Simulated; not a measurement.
# G0W0 on several functionals: SnS2 (P6_3mc), part 2 of 2

How much of the starting functional survives in the G0W0 gap of SnS2 (P6_3mc)?

G0W0 on several functionals, plane waves, PAW. Known limits of the many-body steps: not at the basis limit; no spin-orbit coupling.

So far. Step 2 (G0W0 on LDA): The gap on the mesh goes from 1.23 eV to 2.15 eV, a correction of +0.92 eV. Between the two edge states, bare exchange in place of the xc potential would open the gap by 6.00 eV, and correlation takes back 5.09 eV.

In doubt: masses and optical values from hybrid runs of this build are listed as unsure (steps 3, 4), which bears on the screening that GW takes from such a start.

### 3. G0W0 on HSE06

One-shot GW remembers its start. Another functional's orbitals and levels show by how much.

This step: G0W0 on HSE06, plane waves, PAW; PAW set soft_1.

Contents of input.yaml:

```yaml
crystal:
  lattice:
    - [3.6758468805, 0.0, 0.0]
    - [-1.8379234402, 3.1833767789, 0.0]
    - [0.0, 0.0, 12.33894862]
  atoms:
    - { symbol: Sn, position: [0.33333333, 0.66666667, 0.62501007] }
    - { symbol: Sn, position: [0.66666667, 0.33333333, 0.12501007] }
    - { symbol: S, position: [0.66666667, 0.33333333, 0.74340412] }
    - { symbol: S, position: [0.33333333, 0.66666667, 0.24340412] }
    - { symbol: S, position: [0.0, 0.0, 0.00658781] }
    - { symbol: S, position: [0.0, 0.0, 0.50658781] }
kpoints:
  mp_grid: { grid: [6, 6, 2] }
hamiltonian:
  xc: hse06
  pseudopotentials: { kind: paw, paw: { folder: soft_1 } }
scf:
  occupations: { method: fixed }
gw:
  n_empty_bands: 497
  ecut_chi: 132
  qp_bands: [v2, c2]
  qp_kpoints: band_edges
  screening: { model: contour_deformation }
```

On the command line:

```sh
$ dft run input.yaml --threads 4 --pin off --max-ram 138240MiB --backend cuda --events-out ev --progress --plain --runs-dir out --devices 1 --max-vram 26GiB
```

Numbers of over 12 decimals in the logs are rounded to 6 here.

Output:

```text
GPUs: using 1 of 1 available (devices: 1).
[...]
davidson cushion auto → on  (no smearing: the cushion is to keep the highest requested band from converging to the state above it; pin scf.eigensolver.cushion to override)
[...]
GPU FFT provider: cuFFT
GPU libraries: cuBLAS 13.8.2, cuFFT 12.4.0, cuSOLVER 12.3.4
Crystal: 6 atoms, lattice volume = 144.386 Å³
Basis set: ecut = 420 eV, 2837 PW (Γ)
Bands: 32, of which v1, the nominal top of the filled ones, is band 26 counted from 1 (25 counted from 0)
Symmetry: 12 space group operations
[...]
k-points: 14 of 72
[...]
GPU buffer pool allocated for 56250 grid points (all kernels)
[...]
SCF iter   1: F=—  HF=-15659.329524 eV  |F-HF|=—  |Δ(HF+E_count)|=         —  Δρ=3.14e-2  dr2=1.56e0  ethr=1.00e-1  ⟨swp⟩=4.1  Hψ=1381  notcnv=0
[...]
SCF iter   6: F=-15659.054617 eV  HF=-15659.054621 eV  |F-HF|=4.80e-6  |Δ(HF+E_count)|=   2.92e-7  Δρ=6.80e-5  dr2=1.03e-5  ethr=4.16e-7  ⟨swp⟩=3.9  Hψ=1238  notcnv=0
SCF 1 stopped early in 6 iterations: F = -15659.054617 eV  dr2 = 1.03e-5
[...]
GPU FFT provider: cuFFT
GPU libraries: cuBLAS 13.8.2, cuFFT 12.4.0, cuSOLVER 12.3.4
[...]
GPU buffer pool allocated for 56250 grid points (all kernels)
[...]
Free energy (F): -15669.509097 eV
Frozen-core exchange: fock
[...]
Internal energy: -15669.509097 eV  (E = F + TS)
E sigma→0 (E₀):  -15669.509097 eV
Fermi energy:    5.024672 eV
[...]
--- Band table (eV; the first three rows and the last of 14) ---
  k-point 0: bands = [... 22 lower, 4.8043, 4.8834, 4.8834, 4.8929, 7.9428, 8.9348, 9.6697]
  k-point 1: bands = [... 22 lower, 4.8468, 4.8468, 4.8468, 4.8468, 8.5047, 8.5047, 9.7142]
  k-point 2: bands = [... 22 lower, 3.9239, 4.8952, 4.8990, 5.0247, 8.8345, 8.9520, 10.5426]
  k-point 13: bands = [... 22 lower, 4.2763, 4.2763, 4.2764, 4.2764, 8.6556, 8.6556, 12.3244]
  guard bands above this table: 3 of the run's 32 bands. The solve was not asked for them (output.publish_guard_bands: true or output.eigenvalues: true publishes all)
[...]
0    25      4.8834   -18.3439     1.6452   -16.4706  0.7717     4.6547     4.6553  root
     0    26      4.8929   -18.3617     1.9896   -16.1021  0.7672     4.6219     4.6229  root
     0    27      7.9428   -11.1377    -3.5094   -14.7716  0.8108     8.0673     8.0671  root
     0    28      8.9348   -11.7389    -3.7558   -15.6911  0.7995     9.1315     9.1311  root
     1    25      4.8468   -18.3215     1.6591   -16.4341  0.7713     4.6178     4.6184  root
     1    26      4.8468   -18.3215     1.6591   -16.4341  0.7713     4.6178     4.6184  root
     1    27      8.5047   -11.6347    -3.5889   -15.3888  0.8041     8.6701     8.6698  root
     1    28      8.5047   -11.6347    -3.5889   -15.3888  0.8041     8.6701     8.6698  root
[...]
12    25      4.2431   -17.7386     2.0479   -15.4168  0.7619     3.9681     3.9693  root
    12    26      4.6380   -18.1940     1.9409   -15.9908  0.7657     4.3747     4.3757  root
    12    27      8.7226   -10.9271    -3.6896   -14.8477  0.7896     8.9542     8.9536  root
    12    28      8.7226   -10.9271    -3.6896   -14.8477  0.7896     8.9542     8.9536  root
```

Wall time 65 s (1 × NVIDIA H100 80GB HBM3 (shared by 3 runs) with 4 threads of AMD EPYC 7R13 (Zen 3), shared host); peak memory 2.2 GiB; 86 s of CPU time.

This step gave:

- bands summed: 523
- RPA ε∞ on this mesh (eigenvalues): 3.763, 6.064, 6.064
- plane waves in the screening matrix: 497
- q-points in the mesh: 72
- G0W0 gap on the mesh: 2.658 eV
- k of the valence top: 0, 0.1667, 0
- k of the conduction bottom: 0, -0.5, 0
- starting gap on the mesh: 2.244 eV
- Z at the valence top: 0.7725
- Z at the conduction bottom: 0.8068
- least direct G0W0 gap on the computed points: 2.891 eV

Against the run with 6×6×2 mesh, 497 empty bands, screening to 132 eV, PAW set soft_1 files on LDA, the gap moves by +0.51 eV, while the start moved by +1.01 eV.

### 4. G0W0 on PBE0

This step: G0W0 on PBE0, plane waves, PAW; PAW set soft_1.

input.yaml: that of step 3 with these lines changed.

```diff
@@ -15,3 +15,3 @@
 hamiltonian:
-  xc: hse06
+  xc: pbe0
   pseudopotentials: { kind: paw, paw: { folder: soft_1 } }
```

Output:

```text
GPUs: using 1 of 1 available (devices: 1).
[...]
GPU FFT provider: cuFFT
GPU libraries: cuBLAS 13.8.2, cuFFT 12.4.0, cuSOLVER 12.3.4
Crystal: 6 atoms, lattice volume = 144.386 Å³
Basis set: ecut = 420 eV, 2837 PW (Γ)
Bands: 32, of which v1, the nominal top of the filled ones, is band 26 counted from 1 (25 counted from 0)
Symmetry: 12 space group operations
[...]
k-points: 14 of 72
[...]
1    27      8.8248   -11.5994    -3.5291   -15.0551  0.8175     8.7515     8.7514  root
     1    28      8.8248   -11.5994    -3.5291   -15.0551  0.8175     8.7515     8.7514  root
[...]
12    25      3.8584   -17.7556     1.9279   -15.8144  0.7798     3.8452     3.8452  root
    12    26      4.2624   -18.2052     1.8295   -16.3725  0.7826     4.2593     4.2593  root
    12    27      9.0862   -10.8979    -3.6009   -14.4608  0.8051     9.0483     9.0483  root
    12    28      9.0862   -10.8979    -3.6009   -14.4608  0.8051     9.0483     9.0483  root
[key lines of the parts left out:]
Free energy (F): -15668.785277 eV
Fermi energy:    4.664641 eV
```

Wall time 81 s (1 × NVIDIA H100 80GB HBM3 (shared by 3 runs) with 4 threads); peak memory 2.2 GiB.

This step gave:

```
bands summed                                 : 523
RPA ε∞ on this mesh (eigenvalues)            : 3.519, 5.479, 5.479
plane waves in the screening matrix          : 497
G0W0 gap on the mesh                         : 2.832 eV
k of the valence top                         : 0, 0.1667, 0
k of the conduction bottom                   : 0, -0.5, 0
starting gap on the mesh                     : 2.935 eV
least direct G0W0 gap on the computed points : 3.069 eV
```

Against the run with 6×6×2 mesh, 497 empty bands, screening to 132 eV, PAW set soft_1 files on HSE06, the gap moves by +0.17 eV, while the start moved by +0.69 eV.

### 5. Side by side

All on the 6×6×2 mesh with 497 empty bands and screening to 132 eV. Times are wall times on 1 × NVIDIA H100 80GB HBM3 (shared by 3 runs) with 4 threads of AMD EPYC 7R13 (Zen 3), shared host, good to a factor of about two.

```
start  starting gap (eV)  shift (eV)  G0W0 gap (eV)  RPA ε∞ (harmonic mean)  Z (valence, conduction)  time
  LDA               1.23       +0.92           2.15                    6.98               0.73, 0.77  30 s
HSE06               2.24       +0.41           2.66                    5.04               0.77, 0.81  65 s
 PBE0               2.94       −0.10           2.83                    4.62               0.79, 0.82  81 s
```

How the two edges are built up, in eV (the quasiparticle level is the starting level plus Σx plus Σc less Vxc):

```
  run               edge  start      Σx     Σc     Vxc     Z    QP
  LDA        valence top   5.39  -18.25   1.72  -16.11  0.73  4.96
  LDA  conduction bottom   6.63  -10.41  -3.37  -14.26  0.77  7.12
HSE06        valence top   5.02  -18.32   1.64  -16.45  0.77  4.79
HSE06  conduction bottom   7.27  -10.01  -3.32  -13.51  0.81  7.45
 PBE0        valence top   4.66  -18.34   1.54  -16.82  0.79  4.69
 PBE0  conduction bottom   7.60   -9.98  -3.26  -13.16  0.82  7.52
```

For a hybrid start, Vxc holds its share of exact exchange.

### 6. Summary of results

| Quantity | Value |
| --- | --- |
| G0W0@LDA | 2.15 eV (start 1.23 eV) |
| G0W0@HSE06 | 2.66 eV (start 2.24 eV) |
| G0W0@PBE0 | 2.83 eV (start 2.94 eV) |
| known limits | not at the basis limit; no spin-orbit coupling |

**Reading.** The starting gaps span 1.71 eV and the G0W0 gaps 0.68 eV. Between LDA and PBE0, 0.68 eV of the 1.71 eV survives, 40 %. PBE0 screens less than LDA (ε∞ 4.62 against 6.98). Of the 0.68 eV by which its G0W0 gap is higher, the correlation part gives +0.28 eV, and exchange with the one-particle terms, which follow the orbitals, +0.40 eV. On PBE0 the correction is negative: that start lies above its own G0W0 value. The smallest correction, −0.10 eV, is on PBE0, the start nearest to reproducing itself. Bands and cutoff are finite, so the gap is not at the basis limit. The miss can reach some tenths of an eV and take either sign; the mesh is an error of its own. The program warns that the mesh is coarse for exact exchange, which bears on the hybrid start's gap. The many-body steps are scalar-relativistic: spin-orbit coupling is not in them.

[Paths, hosts, dates, memory and timing lines, banners, echoed tables and standing remarks are left out of the program output.]

[Logs are printed without paths, hosts, clocks, repeated set-up lines and the standing remarks that a program may print on its own settings, such as how far it seeks lower states.]

[Runs of the session that timed out or met a known fault of the program may be left out.]

[Cells called generated may have been cut or substituted from an entry of the Crystallography Open Database or the Materials Project.]

[Hosts, paths, dates, database ids (printed as entryN), source tags and the programs' standing remarks are cut or masked in the printed files.]
